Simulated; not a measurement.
```xyz
2
Lattice="0.000 3.004 3.004 3.004 0.000 3.004 3.004 3.004 0.000" Properties=species:S:1:pos:R:3 pbc="T T T" subject="How CdS (Hawleyite, F-43m) expands on warming" method="DFT RPBE, scalar-relativistic, plane waves, PAW" program="unnamed code" settings_of_one_run="cutoff 487.2 eV, 8×8×8 k-mesh, fixed occupations, highest temperature 800 K, 4×4×4 q-mesh" cost="5 runs, 9.7 min in all on 4 threads of Intel Xeon Platinum 8375C at 2.90GHz (Ice Lake), shared host (the runs of this entry)" notes="The program’s warnings: phonon interpolation lacks quadrupole term and thermal expansion settings." settings_of_these_figures="RPBE, 487.2 eV, k 8×8×8, q 4×4×4" volume_expansion_coefficient_at_298_k="27.76 1e-6/K" c_p_at_298_k="23.66 J/mol-atom/K" entropy_at_298_k="38.00 J/mol-atom/K" isothermal_bulk_modulus_at_298_k="43.35 GPa" grueneisen_parameter_at_298_k="0.8438" volume_at_298_k="27.36 Å³/atom" principal_linear_expansion_coefficients_at_298_k="9.254, 9.254, 9.254 1e-6/K"
Cd    0.000    0.000    0.000
S     1.502    1.502    1.502
```

[Logs are printed without paths, hosts, clocks, repeated set-up lines and the standing remarks that a program may print on its own settings, such as how far it seeks lower states.]

[Hosts, paths, dates, database ids (printed as entryN), source tags and the programs' standing remarks are cut or masked in the printed files.]

[A step with changed settings may run another functional than the one named; its input shows which.]
